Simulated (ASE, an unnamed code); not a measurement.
## Structural relaxation of Rb2S3 (Cmc2_1) (80 atoms)

How does Rb2S3 (Cmc2_1) (80 atoms) relax, and what do bonds, charges and levels look like afterwards?

Main program and level: unnamed code; Kohn-Sham DFT, LDA, PAW (set soft_2), plane waves.

**1. Starting point**

The cell holds 80 atoms: 32 Rb and 48 S. Its edges and angles: a = 15.026 Å, b = 10.375 Å, c = 15.538 Å, α = 90.0°, β = 90.0°, γ = 90.0°. It derives from Rb2S3 (Cmc2_1), repeated 2×1×2. Rb2S3, space group Cmc2_1, structure from the Crystallography Open Database, 2 x 1 x 2 conventional cells; every coordinate displaced by a Gaussian of 0.06 Å.

Before any run, some limits are plain. Sampling is at Γ alone, for a cell whose shortest periodic width is 10 Å.

**2. Single point at the start**

A single point comes first, to see the forces before anything moves.

The input, input.yaml:

```yaml
crystal:
  lattice:
    - [15.026, 0.0, 0.0]
    - [0.0, 10.375, 0.0]
    - [0.0, 0.0, 15.538]
  atoms:
    - { symbol: Rb, position: [0.25429, 0.93322, 0.15885] }
    - { symbol: Rb, position: [0.25101, 0.08149, 0.41085] }
    - { symbol: Rb, position: [0.99991, 0.42817, 0.15971] }
    - { symbol: Rb, position: [0.00043, 0.56898, 0.40661] }
    [... 70 atom lines left out ...]
    - { symbol: S, position: [0.85915, 0.33758, 0.82576] }
    - { symbol: S, position: [0.63709, 0.66212, 0.57927] }
    - { symbol: S, position: [0.74727, 0.70605, 0.50851] }
    - { symbol: S, position: [0.75725, 0.29718, 0.74788] }
    - { symbol: S, position: [0.49516, 0.21321, 0.49735] }
    - { symbol: S, position: [0.50507, 0.79353, 0.75301] }
kpoints:
  mp_grid: { grid: [1, 1, 1] }
hamiltonian:
  xc: lda
scf:
  occupations: { method: fermi_dirac, width: 0.025 }
output:
  forces: true
  stress: true
  populations: intrinsic
  dos:
    method: { smearing: { sigma: 0.15 } }
    de: 0.1
    projected: { site_lists: { Rb: [Rb], S: [S] } }
  eigenvalues: true
```

Launch:

```sh
dft run input.yaml --threads 4 --pin off --max-ram 8192MiB --backend cpu --events-out ev --progress --plain --runs-dir out
```

It took 31 s on 4 threads of Arm Neoverse V2, shared host; peak memory 2.5 GiB; 1.9 min of CPU time.

Numbers from this run:

- free energy: -143265.9295 eV
- free energy per atom: -1790.8241 eV/atom
- SCF cycles: 9
- pressure: -1.911 GPa
- r.m.s. force component: 0.523 eV/Å
- longest force: 4.102 eV/Å
- Fermi energy: 4.773 eV
- gap (highest filled to lowest empty level): 0.9972 eV

The r.m.s. force component of 0.52 eV/Å and the pressure of -1.9 GPa set the starting point.

Neighbours are counted within 2.62 Å (S-S), 3.88 Å (S-Rb).

Length of the force by element and coordination:

```csv
element,coordination,atoms,mean length of the force (eV/Å),spread,least,most
Rb,all,32,0.228,0.107,0.110,0.473
Rb,7,17,0.180,0.0643,0.123,0.343
Rb,8,15,0.282,0.120,0.110,0.473
S,all,48,0.869,0.756,0.133,4.10
S,4,1,0.905,0,0.905,0.905
S,5,15,1.14,0.903,0.329,4.10
S,7,32,0.74,0.650,0.133,3.99
```

**3. Relaxation**

The atoms are relaxed in the fixed cell, aiming at the force tolerance of the input.

input.yaml, the sections that differ from step 2:

```yaml
output:
  forces: true
relax:
  f_tol: 0.03
  max_steps: 121
# crystal, kpoints, hamiltonian, scf: as in step 2
```

The job ended after 53 s (4 threads; peak memory 2.4 GiB; 3.4 min of CPU time).

The steps of the relaxation:

```csv
step,energy less that of the first step (eV),largest force component (eV/Å)
1,0.0000,3.7354
2,-1.4745,1.3903
3,-1.9772,0.0236
4,-1.9772,0.0237
```

The atoms that moved most (Å):

```csv
atom,dx,dy,dz,length
S40,-0.046,0.002,0.224,0.229
Rb24,0.121,0.147,-0.124,0.227
S20,-0.169,0.037,0.103,0.202
Rb63,-0.037,-0.176,0.044,0.185
S32,0.117,-0.109,0.076,0.177
Rb42,-0.040,0.150,-0.077,0.174
Rb64,-0.021,0.144,0.088,0.170
Rb22,-0.002,0.104,-0.133,0.170
```

The relaxation changed the energy by -24.7 meV/atom, and atoms moved by 0.12 Å r.m.s., 0.23 Å at most.

**4. Structure statistics after relaxation**

Bonds before and after, by the cutoffs listed below:

```csv
pair,bonds before,bonds after,mean before (Å),mean after (Å),spread before (Å),spread after (Å)
S-S,32,32,2.109,2.087,0.075,0.000
S-Rb,231,224,3.419,3.392,0.130,0.086
```

Density 2.93 g/cm³, 30.28 Å³ an atom.

g(r), total and by pair (bins of 0.1 Å):

```csv
r (Å),total,S-S,S-Rb,Rb-Rb
1.95,0.00,0.00,0.00,0.00
2.05,4.48,12.40,0.00,0.00
2.15,0.00,0.00,0.00,0.00
2.25,0.00,0.00,0.00,0.00
2.35,0.00,0.00,0.00,0.00
2.45,0.00,0.00,0.00,0.00
2.55,0.00,0.00,0.00,0.00
2.65,0.00,0.00,0.00,0.00
2.75,0.00,0.00,0.00,0.00
2.85,0.00,0.00,0.00,0.00
2.95,0.00,0.00,0.00,0.00
3.05,0.00,0.00,0.00,0.00
3.15,0.00,0.00,0.00,0.00
3.25,1.83,0.00,3.80,0.00
3.35,5.21,2.35,9.09,0.00
3.45,5.51,0.00,11.50,0.00
3.55,0.05,0.00,0.10,0.00
3.65,0.80,2.23,0.00,0.00
3.75,1.98,1.69,1.41,4.34
3.85,0.00,0.00,0.00,0.00
3.95,0.00,0.00,0.00,0.00
4.05,0.00,0.00,0.00,0.00
4.15,1.11,1.55,1.15,0.00
4.25,3.23,0.09,5.53,3.37
4.35,2.03,2.77,0.00,6.44
4.45,0.49,0.00,0.00,3.06
4.55,0.92,0.00,0.00,5.76
4.65,0.00,0.00,0.00,0.00
4.75,0.00,0.00,0.00,0.00
4.85,0.00,0.00,0.00,0.00
4.95,0.78,2.16,0.00,0.00
5.05,0.23,0.00,0.49,0.00
5.15,1.48,2.72,1.05,0.00
5.25,0.57,1.59,0.00,0.00
5.35,2.26,1.59,2.82,2.09
5.45,0.56,1.56,0.00,0.00
5.55,0.66,0.22,1.21,0.00
5.65,0.93,2.47,0.08,0.00
5.75,1.19,3.31,0.00,0.00
5.85,1.13,0.00,1.76,1.77
5.95,0.54,1.50,0.00,0.00
6.05,0.74,0.05,1.51,0.00
6.15,2.24,2.81,1.74,2.47
6.25,0.61,1.38,0.00,0.68
```

Bonds by pair of elements; cutoffs follow the first minimum of g(r), held within bounds set by covalent radii, and pairs that aren't listed don't count as bonded:

```csv
pair A-B,cutoff (Å),bonds,mean length (Å),spread (Å),shortest (Å),B about A,A about B
S-S,2.48,32,2.09,0,2.09,1.33,1.33
S-Rb,3.68,224,3.39,0.086,3.20,4.67,7
```

How many atoms have how many bonded neighbours:

```csv
element,mean,4,7
Rb,7,0,32
S,6,16,32
```

Bond angles (no mean is given where the spread exceeds 20°):

```csv
angle,count,mean (°),spread (°)
S-Rb-S,672,-,-
Rb-S-Rb,496,-,-
Rb-S-S,256,-,-
S-S-S,16,107,0.1
```

Bond length by coordination (bonds to H left out):

```csv
element,coordination,atoms,mean bond length (Å)
S,4,16,2.67
S,7,32,3.23
```

First main peaks of g(r), for some of the pairs, lie near 2.08 Å (S-S) and 3.40 Å (S-Rb). Counting bonds as in the table, all Rb atoms have 7 and 67 % of S atoms have 7 bonded neighbours.

**5. Single point at the relaxed geometry**

The electronic structure is read at the final geometry, in a run of its own.

The input, input.yaml:

```yaml
crystal:
  lattice:
    - [15.026, 0.0, 0.0]
    - [0.0, 10.375, 0.0]
    - [0.0, 0.0, 15.538]
  atoms:
    - { symbol: Rb, position: [0.2508, 0.92212, 0.15583] }
    - { symbol: Rb, position: [0.25069, 0.08148, 0.40597] }
    - { symbol: Rb, position: [0.00013, 0.42229, 0.15637] }
    - { symbol: Rb, position: [0.00011, 0.58065, 0.40612] }
    [... 70 atom lines left out ...]
    - { symbol: S, position: [0.86274, 0.33878, 0.82707] }
    - { symbol: S, position: [0.63852, 0.66117, 0.57732] }
    - { symbol: S, position: [0.75003, 0.70454, 0.50263] }
    - { symbol: S, position: [0.75148, 0.29605, 0.75186] }
    - { symbol: S, position: [0.5017, 0.20487, 0.50151] }
    - { symbol: S, position: [0.50125, 0.7962, 0.75254] }
kpoints:
  mp_grid: { grid: [1, 1, 1] }
hamiltonian:
  xc: lda
scf:
  occupations: { method: fermi_dirac, width: 0.025 }
output:
  forces: true
  stress: true
  populations: intrinsic
  dos:
    method: { smearing: { sigma: 0.08 } }
    de: 0.1
    projected: { site_lists: { Rb: [Rb], S: [S] } }
  eigenvalues: true
  write_density: true
  write_potential: true
  volumetric_format: npy
```

Wall time 36 s (4 threads); peak memory 2.5 GiB.

Numbers from this run:

```yaml
free_energy: -143267.9067 eV
free_energy_per_atom: -1790.8488 eV/atom
scf_cycles: 9
pressure: -1.726 GPa
r_m_s_force_component: 0.00776 eV/Å
longest_force: 0.02591 eV/Å
fermi_energy: 4.81 eV
spacing_of_highest_filled_and_lowest_empty_level: 1.168 eV
```

Intrinsic-atomic-orbital charges by element and coordination:

```csv
element,coordination,atoms,mean charge (e),spread,least,most
Rb,all,32,0.739,0.0112,0.727,0.750
S,all,48,-0.492,0.295,-0.702,-0.0751
S,4,16,-0.0756,3.0e-4,-0.0761,-0.0751
S,7,32,-0.701,7.0e-4,-0.702,-0.700
```

Density of states as counts of states in windows of 1 eV (from the Fermi level), total and the larger projections:

```csv
from (eV),to (eV),total,S p,Rb s,S s
-10,-9,9.3,0.9,0.1,7.0
-9,-6,0.0,0.0,0.0,0.0
-6,-5,42.8,36.8,0.9,4.1
-5,-4,53.2,47.8,1.6,1.9
-4,-3,0.0,0.0,0.0,0.0
-3,-2,70.9,64.8,2.3,1.2
-2,-1,26.1,24.9,0.1,0.2
-1,0,31.1,29.0,0.6,0.1
0,1,4.0,2.7,0.4,0.6
1,2,29.2,19.7,2.4,3.4
2,3,35.1,20.2,5.9,2.5
3,4,48.1,7.8,15.7,0.9
```

The curve was stored every 0.10 eV, coarse against its broadening of 0.08 eV, so these counts are rough.

Between -26 and -10 eV lie 279 more states.

The stored curve holds about 512 of the 576 electrons; the rest, give or take the few that broadening carries across the Fermi level, lie in deeper levels below its range.

The levels nearest the highest filled one (over half full), pooled over k-points and spins:

```csv
level less the highest filled one (eV),occupation
-0.153,2
-0.144,2
-0.143,2
-0.0386,2
-9.0e-4,2
0,2
1.17,0
1.45,0
1.91,0
1.91,0
1.95,0
1.95,0
```

Mean intrinsic-atomic-orbital charges: Rb +0.74, S -0.49 e. The largest share in the top eV of filled states is S p (97 % of the projected weight), and in the lowest eV of empty states S p (77 % of the projected weight).

**6. Results**

| Property | Result |
| --- | --- |
| energy change in the relaxation | -24.71 meV/atom |
| r.m.s. displacement | 0.118 Å |
| largest displacement | 0.229 Å |
| free energy per atom | -1790.8488 eV/atom |
| density | 2.93 g/cm³ |
| pressure | -1.726 GPa |
| r.m.s. force component | 0.00776 eV/Å |
| gap (highest filled to lowest empty level) | 1.168 eV |
| wall time of the 3 DFT runs | 2 min |

Relaxation lowers the energy by 24.7 meV/atom and moves atoms by 0.12 Å r.m.s.; the r.m.s. force component goes from 0.52 to 0.0078 eV/Å, the pressure goes from -1.9 to -1.7 GPa, and the gap from 0.997 to 1.17 eV. By the final cutoffs 7 of 263 bonded pairs parted and 0 joined. The r.m.s. move is of the size of the random displacements put into the start (0.104 Å r.m.s. in three dimensions). From the first step to the last the energy fell by 1.977 eV, and the largest move was 0.23 Å (S40, with 1 other atom within 2 % of it). The S-Rb bonds go from 3.419 Å (spread 0.130) to 3.392 Å (spread 0.086), and their number from 231 to 224. Counting bonds as in the table, all Rb atoms have 7 and 67 % of S atoms have 7 bonded neighbours. Filled and empty levels are parted by 1.17 eV at Γ alone; the mesh holds the band edges only if they fold onto it, so the gap at this level can be narrower or closed, while local or semilocal functionals tend to narrow gaps against experiment.

**Limits.** The pressure of -1.7 GPa shows the cell to be stretched for this functional.

[Logs are printed without paths, hosts, clocks, repeated set-up lines and the standing remarks that a program may print on its own settings, such as how far it seeks lower states.]

[Hosts, paths, dates, database ids (printed as entryN), source tags and the programs' standing remarks are cut or masked in the printed files.]
